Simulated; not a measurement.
**Charge state +1 of Ag_Si in SiO2 (P3_121)**

How does the lattice of SiO2 (P3_121) respond to Ag_Si at charge +1, and which states lie at the filling edge? The model is a cell of 72 host atoms with 1 Si taken out and 1 Ag put in.

Main program and level: unnamed code; plane-wave PAW DFT, r2SCAN; relaxation and single points of a defect supercell at fixed charge in a uniform background.

## (1) The structure

The cell holds 72 atoms: 23 Si, 48 O and 1 Ag. Cell: a = 9.842 Å, b = 9.842 Å, c = 10.833 Å, α = 90.0°, β = 90.0°, γ = 120.0°. It derives from SiO2 (space group P3_121). Nearest the centre at fractional (0.266, 0.266, 0.500): Ag10 at 0.00 Å, O9 at 1.61 Å, O14 at 1.61 Å, O16 at 1.62 Å, O4 at 1.62 Å, Si30 at 3.06 Å, Si38 at 3.06 Å, Si12 at 3.06 Å. The cell carries charge +1.

As a file:

```xyz
72
Lattice="9.8422 0.0000 0.0000 -4.9211 8.5236 0.0000 0.0000 0.0000 10.8331" Properties=species:S:1:pos:R:3 pbc="T T T"
Si    1.3066    2.2631    0.0000
Si   -1.1539    1.9987    3.6110
Si    2.3079    0.0000    1.8055
O     0.3072    1.7610    4.2497
O     0.7818    3.6474    0.6387
O    -1.0891    3.1152    2.4442
O     1.3715    1.1466    1.1668
O     3.2424    0.6144    2.9723
O     2.7678    2.5008    4.7778
Ag    1.3066    2.2631    5.4165
Si   -1.1539    1.9987    9.0276
Si    2.3079    0.0000    7.2220
O     0.3072    1.7610    9.6663
O     0.7818    3.6474    6.0552
O    -1.0891    3.1152    7.8608
O     1.3715    1.1466    6.5833
O     3.2424    0.6144    8.3889
O     2.7678    2.5008   10.1944
Si   -1.1539    6.5249    0.0000
Si   -3.6145    6.2605    3.6110
Si   -0.1527    4.2618    1.8055
O    -2.1533    6.0228    4.2497
O    -1.6787    7.9092    0.6387
O    -3.5496    7.3770    2.4442
O    -1.0891    5.4084    1.1668
O     0.7818    4.8762    2.9723
O     0.3072    6.7626    4.7778
Si   -1.1539    6.5249    5.4165
Si   -3.6145    6.2605    9.0276
Si   -0.1527    4.2618    7.2220
O    -2.1533    6.0228    9.6663
O    -1.6787    7.9092    6.0552
O    -3.5496    7.3770    7.8608
O    -1.0891    5.4084    6.5833
O     0.7818    4.8762    8.3889
O     0.3072    6.7626   10.1944
Si    6.2277    2.2631    0.0000
Si    3.7672    1.9987    3.6110
Si    7.2290    0.0000    1.8055
O     5.2283    1.7610    4.2497
O     5.7029    3.6474    0.6387
O     3.8320    3.1152    2.4442
O     6.2926    1.1466    1.1668
O     8.1635    0.6144    2.9723
O     7.6889    2.5008    4.7778
Si    6.2277    2.2631    5.4165
Si    3.7672    1.9987    9.0276
Si    7.2290    0.0000    7.2220
O     5.2283    1.7610    9.6663
O     5.7029    3.6474    6.0552
O     3.8320    3.1152    7.8608
O     6.2926    1.1466    6.5833
O     8.1635    0.6144    8.3889
O     7.6889    2.5008   10.1944
Si    3.7672    6.5249    0.0000
Si    1.3066    6.2605    3.6110
Si    4.7684    4.2618    1.8055
O     2.7678    6.0228    4.2497
O     3.2424    7.9092    0.6387
O     1.3715    7.3770    2.4442
O     3.8320    5.4084    1.1668
O     5.7029    4.8762    2.9723
O     5.2283    6.7626    4.7778
Si    3.7672    6.5249    5.4165
Si    1.3066    6.2605    9.0276
Si    4.7684    4.2618    7.2220
O     2.7678    6.0228    9.6663
O     3.2424    7.9092    6.0552
O     1.3715    7.3770    7.8608
O     3.8320    5.4084    6.5833
O     5.7029    4.8762    8.3889
O     5.2283    6.7626   10.1944
```

Screening for the image-charge correction: ε∞ = (2.49, 2.49, 2.52), ε0 = (4.64, 4.64, 4.86), computed on the host (DFPT, PBEsol, on the r2SCAN cell), and a cell off the functional's own equilibrium shifts the ionic part.

The cell's shortest repeat is 9.8 Å.

The total moment is held at 2 μB.

## (2) Relaxation, r2SCAN

Each atom starts 0.05 Å or so off its site in a random direction: a symmetric start keeps its symmetry, and would miss off-centre moves and Jahn–Teller distortions. Forces are taken at one point at (¼, ¼, ¼). The cell holds 1 electron fewer than the neutral one, with a uniform background that keeps it neutral on the whole. The moment is locked at 2 μB to get this spin state; other moments, where tried, are runs of their own.

File qp1_M2.relax/input.yaml:

```yaml
crystal:
  lattice:
    - [4.92110207, 0.0, 0.0]
    - [-2.46055103, 4.2617994, 0.0]
    - [0.0, 0.0, 5.41653476]
  atoms:
    - { symbol: Si, position: [0.53102872, 0.53102872, 0.0] }
    - { symbol: Si, position: [0.0, 0.46897128, 0.66666667] }
    - { symbol: Si, position: [0.46897128, 0.0, 0.33333333] }
    - { symbol: O, position: [0.26903805, 0.413213, 0.78458424] }
    - { symbol: O, position: [0.586787, 0.85582505, 0.11791757] }
    - { symbol: O, position: [0.14417495, 0.73096195, 0.4512509] }
    - { symbol: O, position: [0.413213, 0.26903805, 0.21541576] }
    - { symbol: O, position: [0.73096195, 0.14417495, 0.5487491] }
    - { symbol: O, position: [0.85582505, 0.586787, 0.88208243] }
  supercell: [2, 2, 2]
  defects: [{ substitution: { at: 9, symbol: Ag } }]
total_charge: 1
basis:
  ecutwfc: 500
  xc_grid: 2
hamiltonian:
  xc: r2scan
  pseudopotentials: { kind: paw, paw: { folder: soft_1 } }
kpoints:
  mp_grid: { grid: [1, 1, 1], shift: [0.25, 0.25, 0.25] }
magnetization:
  spin_polarized: true
  initial_magnetization: 2
  spin_locking: { lock_magnetization: hard }
scf:
  occupations: { method: fixed }
  max_iter: 100
output:
  forces: true
  charged_corrections: { epsilon: [2.49, 2.49, 2.52], static_epsilon: [4.64, 4.64, 4.86] }
relax:
  f_tol: 0.02
  max_steps: 80
  random_displacement: { amplitude: 0.05, seed: 4183 }
checkpoint:
  write: "../qp1_M2.relax.run"
  compress: false
  write_wavefunctions: true
  write_every: 100000
```

Run with:

```sh
$ dft run input.yaml --threads 4 --pin off --max-ram 15073MiB --backend cpu --events-out ev --progress --plain --runs-dir out
```

Numbers of over 12 decimals in the logs are rounded to 6 here.

Log:

```text
[... repeated set-up lines and file paths are left out, and long positions are rounded to six places ...]
Warning: This run holds its total moment fixed (magnetization.spin_locking.lock_magnetization: hard) and mixes its density by anderson or broyden (scf.mixing.algorithm, typed or taken by auto). [...]
Engine: dft, x86_64-unknown-linux-gnu
Pseudopotentials: kind: paw
Pseudopotential: Si, paw, valence charge 4, recommended cutoff 500 eV (meta_gga), soft_1/Si.paw
Pseudopotential: O, paw, valence charge 6, recommended cutoff 500 eV (meta_gga), soft_1/O.paw
Pseudopotential: Ag, paw, valence charge 19, recommended cutoff 500 eV (meta_gga), soft_1/Ag.paw
Functional definition: r2SCAN
  parameter k0 = 0.174
  parameter k1 = 0.065
  parameter a1 = 4.9479
  exchange = r2scan_x(k0 = k0, k1 = k1, a1 = a1)
  correlation = r2scan_c
Crystal: 72 atoms, lattice volume = 908.797 Å³
Basis set: ecut = 500 eV, 23025 PW (Γ), exchange–correlation on 144×144×160 points (8 copies of the dense FFT grid, shifted against one another)
Bands: 272, of which v1, the nominal top of the filled ones, is band 199 counted from 1 (198 counted from 0)
Symmetry: 1 space group operations
k-points: 1
Non-local potential: Si, projectors of the file, l = 0: 2, l = 1: 2, l = 2: 1
Non-local potential: O, projectors of the file, l = 0: 2, l = 1: 2, l = 2: 1
Non-local potential: Ag, projectors of the file, l = 0: 3, l = 1: 2, l = 2: 2, l = 3: 1
PAW form: soft (Blöchl's): semilocal exchange-correlation on the pseudo side does not see the compensation charge
PAW frozen core: Si, regenerated for the run's functional (the file was generated under x = pbe(κ = 0.804, μ = 0.219515), c = pbe(β = 0.066725))
PAW frozen core: O, regenerated for the run's functional (the file was generated under x = pbe(κ = 0.804, μ = 0.219515), c = pbe(β = 0.066725))
PAW frozen core: Ag, regenerated for the run's functional (the file was generated under x = pbe(κ = 0.804, μ = 0.219515), c = pbe(β = 0.066725))
PAW one-centre angular grid: Si, 302 points (default); XC on 160 Gauss nodes
PAW one-centre angular grid: O, 302 points (default); XC on 160 Gauss nodes
PAW one-centre angular grid: Ag, 590 points (default); XC on 160 Gauss nodes
Initial density: superposition of atomic densities (chi_scale 0.1, normalization cell, long waves kept (reshape's long-wave potential 0.52 eV rms))
Starting moments: Σ|m| = 2 μB on 72 of 72 sites
Initial wavefunctions: pseudopotential atomic-orbital guess
Functional: x = r2scan, c = r2scan; τ floored in thin density (d = 2e-4 eV/Å³)
SCF iter   1: F=—  HF=-49696.753021 eV  |F-HF|=—  |Δ(HF+E_count)|=         —  Δρ=6.75e-2 (↑6.75e-2 ↓6.58e-2)  dr2=1.50e2  dr2_τ=4.09e0  dr2_m=4.23e-1  M=2.000 μB ∫|m|=2.053 μB  β_m=1.20  ethr=3.10e-3  ⟨swp⟩=5.0  Hψ=1772  notcnv=0  defer=140
preconditioner: auto → Resta (q_TF=auto, 2.378 Å⁻¹)  ε∞=2.6  [insulator: Δε(μ)=0.048 eV  Ē_g=18.981 eV  n_scr=212 (ndim 8)  ℏωp=24.3 eV  f_vac=0.007  ε∞_Penn≈2.6]
spin=Collinear: Resta preconditioning applied to the charge; magnetization (m = ρ↑ − ρ↓) channel mixes plain (no charge-response kernel on spin).
SCF iter   2: F=—  HF=-49667.929528 eV  |F-HF|=—  |Δ(HF+E_count)|=    2.88e1  Δρ=3.51e-2 (↑3.27e-2 ↓3.51e-2)  dr2=3.73e1  dr2_τ=4.80e-1  dr2_m=5.53e-1  M=2.000 μB ∫|m|=2.343 μB  β_m=1.20  ethr=3.10e-3  ⟨swp⟩=3.0  Hψ=970  notcnv=0  defer=141  κ⁻¹=1.0e0(r=1)
SCF iter   3: F=—  HF=-49664.997391 eV  |F-HF|=—  |Δ(HF+E_count)|=    2.93e0  Δρ=1.79e-2 (↑1.79e-2 ↓1.78e-2)  dr2=6.41e0  dr2_τ=1.31e-1  dr2_m=2.24e-1  M=2.000 μB ∫|m|=2.203 μB  β_m=1.20  ethr=3.10e-3  ⟨swp⟩=2.5  Hψ=960  notcnv=0  defer=141  κ⁻¹=1.6e-1(r=2)
SCF iter   4: F=—  HF=-49666.185181 eV  |F-HF|=—  |Δ(HF+E_count)|=    1.19e0  Δρ=1.18e-2 (↑1.18e-2 ↓1.17e-2)  dr2=2.20e0  dr2_τ=4.98e-2  dr2_m=8.55e-3  M=2.000 μB ∫|m|=2.136 μB  β_m=1.20  ethr=1.61e-3  ⟨swp⟩=3.0  Hψ=885  notcnv=0  defer=141  κ⁻¹=1.5e-2(r=3)
SCF iter   5: F=—  HF=-49666.543509 eV  |F-HF|=—  |Δ(HF+E_count)|=   3.58e-1  Δρ=5.22e-3 (↑5.22e-3 ↓5.20e-3)  dr2=4.46e-1  dr2_τ=1.11e-2  dr2_m=3.31e-3  M=2.000 μB ∫|m|=2.134 μB  β_m=1.20  ethr=5.52e-4  ⟨swp⟩=2.0  Hψ=490  notcnv=0  defer=141  κ⁻¹=5.6e-3(r=4)
SCF iter   6: F=—  HF=-49666.673121 eV  |F-HF|=—  |Δ(HF+E_count)|=   1.30e-1  Δρ=1.20e-3 (↑1.04e-3 ↓1.20e-3)  dr2=3.02e-2  dr2_τ=8.23e-4  dr2_m=1.51e-3  M=2.000 μB ∫|m|=2.129 μB  β_m=1.20  ethr=1.12e-4  ⟨swp⟩=3.0  Hψ=810  notcnv=0  defer=142  κ⁻¹=4.7e-4(r=5)
SCF iter   7: F=—  HF=-49666.684483 eV  |F-HF|=—  |Δ(HF+E_count)|=   1.14e-2  Δρ=6.66e-4 (↑6.66e-4 ↓6.66e-4)  dr2=9.53e-3  dr2_τ=2.72e-4  dr2_m=2.22e-5  M=2.000 μB ∫|m|=2.129 μB  β_m=1.20  ethr=7.58e-6  ⟨swp⟩=3.0  Hψ=761  notcnv=0  defer=142  κ⁻¹=6.3e-5(r=6)
SCF iter   8: F=—  HF=-49666.690913 eV  |F-HF|=—  |Δ(HF+E_count)|=   6.43e-3  Δρ=3.63e-4 (↑3.55e-4 ↓3.63e-4)  dr2=2.67e-3  dr2_τ=7.50e-5  dr2_m=2.60e-5  M=2.000 μB ∫|m|=2.131 μB  β_m=1.20  ethr=2.39e-6  ⟨swp⟩=3.0  Hψ=946  notcnv=0  defer=142  κ⁻¹=1.9e-5(r=7)
SCF iter   9: F=—  HF=-49666.693523 eV  |F-HF|=—  |Δ(HF+E_count)|=   2.61e-3  Δρ=1.18e-4 (↑1.03e-4 ↓1.18e-4)  dr2=2.68e-4  dr2_τ=5.97e-6  dr2_m=8.90e-6  M=2.000 μB ∫|m|=2.130 μB  β_m=1.20  ethr=6.72e-7  ⟨swp⟩=2.5  Hψ=809  notcnv=0  defer=142  κ⁻¹=2.5e-6(r=8)
SCF iter  10: F=—  HF=-49666.693724 eV  |F-HF|=—  |Δ(HF+E_count)|=   2.02e-4  Δρ=5.43e-5 (↑5.32e-5 ↓5.43e-5)  dr2=6.36e-5  dr2_τ=1.40e-6  dr2_m=2.92e-7  M=2.000 μB ∫|m|=2.129 μB  β_m=1.20  ethr=6.73e-8  ⟨swp⟩=2.5  Hψ=800  notcnv=0  defer=142  κ⁻¹=1.8e-6(r=8)
SCF iter  11: F=—  HF=-49666.693767 eV  |F-HF|=—  |Δ(HF+E_count)|=   4.27e-5  Δρ=2.56e-5 (↑2.49e-5 ↓2.56e-5)  dr2=1.35e-5  dr2_τ=3.57e-7  dr2_m=1.14e-7  M=2.000 μB ∫|m|=2.129 μB  β_m=1.20  ethr=1.60e-8  ⟨swp⟩=2.5  Hψ=858  notcnv=0  defer=142  κ⁻¹=3.0e-6(r=8)
SCF iter  12: F=-49666.693781 eV  HF=-49666.693778 eV  |F-HF|=3.05e-6  |Δ(HF+E_count)|=   1.13e-5  Δρ=1.05e-5 (↑1.05e-5 ↓1.03e-5)  dr2=2.26e-6  dr2_τ=7.54e-8  dr2_m=2.78e-8  M=2.000 μB ∫|m|=2.129 μB  ethr=2.51e-9  ⟨swp⟩=3.5  Hψ=1349  notcnv=0
SCF 1 converged in 12 iterations: F = -49666.693781 eV  dr2 = 2.26e-6
  greatest PAW one-centre occupation: 1.006 electrons in one spin orbital (limit 2), on the Ag atom at site 9 (counted from 0), in its partial waves of l = 0
relax step   1: F+E_penalty+E_count = -49666.69378128 eV  Δ(F+E_penalty+E_count) = +0.000e0 eV  max|allowed force component| = 1.286e1 eV/Å  Δτ_max = 0.0000 Å  (12 SCF iters, dr2 threshold 1.00e-5 eV, accepted)
[... the SCF cycles and remarks between the steps are left out from here to the last step ...]
[...]
relax step  12: F+E_penalty+E_count = -49676.86689358 eV  Δ(F+E_penalty+E_count) = -4.537e-4 eV  max|allowed force component| = 9.269e-2 eV/Å  Δτ_max = 0.0043 Å  (6 SCF iters, dr2 threshold 6.99e-6 eV, accepted)
relax step  13: F+E_penalty+E_count = -49676.86708167 eV  Δ(F+E_penalty+E_count) = -1.881e-4 eV  max|allowed force component| = 5.990e-3 eV/Å  Δτ_max = 0.0036 Å  (6 SCF iters, dr2 threshold 3.89e-6 eV, accepted)
iter 1 solved again at ethr=4.20e-10 eV; its pass at ethr=3.10e-3 eV (dr2=1.67e-6 eV) is discarded
SCF iter   1: F=—  HF=-49676.867082 eV  |F-HF|=—  |Δ(HF+E_count)|=         —  Δρ=8.97e-6 (↑8.37e-6 ↓8.97e-6)  dr2=1.67e-6  dr2_τ=2.70e-8  dr2_m=3.75e-8  M=2.000 μB ∫|m|=2.294 μB  β_m=1.20  ethr=4.20e-10  ⟨swp⟩=1.0  Hψ=1236  notcnv=0  defer=140
SCF iter   2: F=—  HF=-49676.867082 eV  |F-HF|=—  |Δ(HF+E_count)|=   2.15e-7  Δρ=6.74e-6 (↑5.84e-6 ↓6.74e-6)  dr2=8.07e-7  dr2_τ=1.58e-8  dr2_m=2.07e-8  M=2.000 μB ∫|m|=2.294 μB  β_m=1.20  ethr=4.20e-10  ⟨swp⟩=2.0  Hψ=463  notcnv=0  defer=140  κ⁻¹=1.0e0(r=1)
SCF iter   3: F=—  HF=-49676.867082 eV  |F-HF|=—  |Δ(HF+E_count)|=   1.38e-7  Δρ=4.55e-6 (↑4.44e-6 ↓4.55e-6)  dr2=4.22e-7  dr2_τ=6.90e-9  dr2_m=1.10e-9  M=2.000 μB ∫|m|=2.294 μB  β_m=1.20  ethr=2.03e-10  ⟨swp⟩=1.0  Hψ=407  notcnv=0  defer=140  κ⁻¹=8.8e-2(r=2)
SCF iter   4: F=—  HF=-49676.867082 eV  |F-HF|=—  |Δ(HF+E_count)|=   2.61e-7  Δρ=2.38e-6 (↑1.23e-6 ↓2.38e-6)  dr2=9.43e-8  dr2_τ=1.77e-9  dr2_m=7.83e-9  M=2.000 μB ∫|m|=2.294 μB  β_m=1.20  ethr=2.51e-11  ⟨swp⟩=2.5  Hψ=1649  notcnv=0  κ⁻¹=8.4e-3(r=3)
SCF iter   5: F=-49676.867082 eV  HF=-49676.867082 eV  |F-HF|=6.33e-10  |Δ(HF+E_count)|=   1.51e-8  Δρ=1.04e-6 (↑7.62e-7 ↓1.04e-6)  dr2=2.70e-8  dr2_τ=3.45e-10  dr2_m=1.27e-9  M=2.000 μB ∫|m|=2.294 μB  ethr=2.37e-11  ⟨swp⟩=3.5  Hψ=1290  notcnv=0
SCF 14 converged in 5 iterations: F = -49676.867082 eV  dr2 = 2.70e-8
relax step  14: F+E_penalty+E_count = -49676.86708225 eV  Δ(F+E_penalty+E_count) = -5.829e-7 eV  max|allowed force component| = 5.921e-3 eV/Å  Δτ_max = 0.0000 Å  (5 SCF iters, accepted)
NSCF: frozen V_eff on 1 k-points
the band table was solved once a step of the walk had ended and its energy, with any forces and stress, was formed, with the checks that follow a solve (2963 applications of the Hamiltonian). They found nothing against the state; [...]
iter 1 solved again at ethr=6.79e-12 eV; its pass at ethr=3.10e-3 eV (dr2=2.70e-8 eV) is discarded
SCF iter   1: F=—  HF=-49676.867082 eV  |F-HF|=—  |Δ(HF+E_count)|=         —  Δρ=1.04e-6 (↑7.62e-7 ↓1.04e-6)  dr2=2.71e-8  dr2_τ=3.46e-10  dr2_m=1.27e-9  M=2.000 μB ∫|m|=2.294 μB  β_m=1.20  ethr=6.79e-12  ⟨swp⟩=1.0  Hψ=1510  notcnv=0
SCF iter   2: F=-49676.867082 eV  HF=-49676.867082 eV  |F-HF|=5.56e-9  |Δ(HF+E_count)|=   3.30e-9  Δρ=6.89e-7 (↑5.40e-7 ↓6.89e-7)  dr2=1.08e-8  dr2_τ=2.02e-10  dr2_m=3.95e-10  M=2.000 μB ∫|m|=2.294 μB  ethr=6.79e-12  ⟨swp⟩=3.0  Hψ=1030  notcnv=0
SCF 15 converged in 2 iterations: F = -49676.867082 eV  dr2 = 1.08e-8
NSCF: frozen V_eff on 1 k-points
the band table was solved once a step of the walk had ended and its energy, with any forces and stress, was formed, with the checks that follow a solve (1893 applications of the Hamiltonian). They found nothing against the state; [...]
SCF converged after 2 iterations
Stability not checked: this state was not tested for a lower state beside it, because the mixer in use, unlike msr1, does not test its closes by its own steps (another_mixer; see scf.mixing.algorithm and scf.lower_state_search)
Magnetization: 2.0000 μB (200.0000 up, 198.0000 down)
Absolute magnetization: 2.3014 μB (∫|ρ↑−ρ↓|, with the PAW one-centre terms)
Spin contamination: 0.0643 ħ² per cell (⟨S²⟩ above its minimum at these occupations)
Per-site moments (μB) at R_I (Å): [(-0.000142409, 0.666719), (-0.00159714, 0.664670), (-0.00019048, 0.663250), [... 69 left out ...]
Free energy (F): -49676.867082 eV
Harris-Foulkes:  -49676.867082 eV  (|F-HF|=5.56e-9)
Internal energy: -49676.867082 eV  (E = F + TS)
E sigma→0 (E₀):  -49676.867082 eV
Fermi energy:    2.291357 (↑ 2.207941, ↓ 2.291357) eV
--- Per-component energies (eV) ---
  E_band       = -2383.519663
  E_kinetic    = 9786.242251
  E_local      = -27239.726202  (includes V_loc(G=0)·N_el)
  E_nonlocal   = 2999.706472
  E_hartree    = 10403.561335
  E_xc         = -4803.961881
  E_vxc        = -6371.273487  (∫ρ·V_xc dr)
  E_paw        = -23849.410370  (= ΣΔE_a)
  E_vpaw       = -2767.218099  (= ΣTr[D̂ρ^β])
  E_aug_tail   = 0.013617  (compensation charges beyond the density's cutoff)
  E_vtau       = 401.613204  (kinetic-family band-sum trace: ∫τ·v_τ [+ j·A + Jᵃ·Aᵃ] dr)
  E_ewald      = -16969.491863
  E_core_change = -3.800441  (= ΣΔE_core)
  E_smearing   = -0.000000  (= −TS)
  E_closure    = -0.000000  (closes the sum)
  E_deformation_potential = 11.994269  (in the stress; not in F)
  Σ components = -49676.867082   (vs F -49676.867082, Δ=0.00e0)
--- Forces (eV/Å), atoms counted from 1 ---
  atom   1  Si     0.00032008     0.00062251     0.00052260
  atom   2  Si    -0.00219105     0.00112413     0.00157690
  [... 1 atom left out ...]
  atom   4  O      0.00355497    -0.00086397     0.00117659
  [... 4 atoms left out ...]
  atom   9  O     -0.00090050     0.00088576     0.00084172
  atom  10  Ag     0.00182654    -0.00121118    -0.00356902
  [... 1 atom left out ...]
  atom  12  Si    -0.00111868    -0.00597691    -0.00204873
  [... 1 atom left out ...]
  atom  14  O     -0.00340524     0.00150572     0.00040755
  [... 1 atom left out ...]
  atom  16  O      0.00382337    -0.00244319     0.00093101
  [... 13 atoms left out ...]
  atom  30  Si    -0.00261863     0.00412344    -0.00219711
  [... 1 atom left out ...]
  atom  32  O     -0.00030565    -0.00149649     0.00052922
  [... 5 atoms left out ...]
  atom  38  Si    -0.00226022     0.00066594    -0.00305524
  [... 34 atoms left out ...]
  max |Σ_I F_I| component: 2.63e-3 eV/Å
--- Charged-cell corrections in eV (Makov–Payne, q = +1.000 e, ε = [4.640, 4.640, 4.860]) ---
  F (periodic)     = -49676.867082  (uncorrected; the corrections below are reported, never added to it)
  E_corr1          = +0.447975  (monopole, q²α_M/2ε̄L, of the cell on which ε is isotropic)
  F Makov-Payne    = -49676.419108  (F + E_corr1; no measured alignment; for a localised charge, not one spread in a band: unchecked)
  no potential alignment in this run, which stands beside a crystal: run the host's input off dft write-host-input, and read the two finished runs by dft place-levels (neither reads a slab, a wire or a sheet, whose cell leaves a vacuum)
--- Band table (eV) ---
  k-point 0 ↑: bands = ["-92.7295", "-55.5377", "-55.1149", "-55.0955", [... 264 left out ...] "15.0398", "15.1292", "15.1612", "15.1937"]
  k-point 0 ↓: bands = ["-92.3792", "-55.2761", "-54.8307", "-54.5751", [... 264 left out ...] "15.0593", "15.1575", "15.1802", "15.2074"]
--- Relaxed structure (14 steps of the walk, 14 accepted, 0 SCFs on fresh bases) ---
  F+E_penalty+E_count = -49676.86708225 eV   max|allowed force component| = 5.921e-3 eV/Å
  atoms:
    - { symbol: Si, position: [0.273213, 0.273660, 0.000224] }
    - { symbol: Si, position: [0.008185, 0.233610, 0.323089] }
    [... 1 atom left out ...]
    - { symbol: O, position: [0.164965, 0.217975, 0.352333] }
    [... 4 atoms left out ...]
    - { symbol: O, position: [0.451472, 0.239942, 0.460503] }
    - { symbol: Ag, position: [0.307188, 0.307751, 0.500370] }
    [... 1 atom left out ...]
    - { symbol: Si, position: [0.233446, 0.008548, 0.677353] }
    [... 1 atom left out ...]
    - { symbol: O, position: [0.236648, 0.450010, 0.539873] }
    [... 1 atom left out ...]
    - { symbol: O, position: [0.218476, 0.165953, 0.648864] }
    [... 13 atoms left out ...]
    - { symbol: Si, position: [0.214047, 0.516589, 0.674036] }
    [... 1 atom left out ...]
    - { symbol: O, position: [0.279822, 0.944421, 0.556092] }
    [... 5 atoms left out ...]
    - { symbol: Si, position: [0.516138, 0.214686, 0.326394] }
    [... 34 atoms left out ...]
```

It took 13 min on 4 threads of Intel Xeon Platinum 8259CL at 2.50GHz (Skylake/Cascade Lake), shared host; peak memory 3.8 GiB; 45 min of CPU time.

Relaxation path:

```csv
step,energy less that of the first step (eV),largest force component (eV/Å)
1,0.0000,12.8561
2,-6.9862,4.3176
3,-9.1662,1.5009
4,-9.6964,0.4840
5,-9.8909,0.2571
6,-9.9557,0.4634
7,-10.1078,0.2828
8,-10.1521,0.2091
9,-10.1704,0.0735
10,-10.1726,0.0447
11,-10.1727,0.1377
12,-10.1731,0.0927
13,-10.1733,0.0060
14,-10.1733,0.0059
```

The atoms that moved most (Å, from the sites as typed, ahead of the random displacement, the mean shift of all atoms taken out):

```csv
atom,dx,dy,dz,length
O14,-0.663,0.190,-0.209,0.721
O9,0.499,-0.454,0.208,0.706
O16,-0.034,0.269,0.443,0.520
O4,0.248,0.098,-0.435,0.510
Ag10,0.206,0.361,0.002,0.416
O34,-0.222,0.237,0.176,0.369
O40,0.312,-0.082,-0.175,0.367
Si30,-0.279,0.143,0.077,0.323
```

The largest force component ends at 0.0059 eV/Å, within the tolerance of 0.02 eV/Å. The energy fell by 10.17 eV, counted from the randomly displaced start.

Neighbours of Ag10 at the end:

```csv
atom,distance (Å)
O9,1.896
O14,1.897
O4,2.019
O16,2.020
Si30,3.239
Si38,3.241
Si2,3.276
Si12,3.277
```

[end of part 1 of 2]

[Logs are printed without paths, hosts, clocks, repeated set-up lines and the standing remarks that a program may print on its own settings, such as how far it seeks lower states.]

[Hosts, paths, dates, database ids (printed as entryN), source tags and the programs' standing remarks are cut or masked in the printed files.]

[A defect's name tells the site on which it was built; relaxed atoms can leave that site.]

[For some hosts the program warned that the k-mesh of the response run may be too coarse for force constants and the static dielectric constant; such warnings are not shown here.]
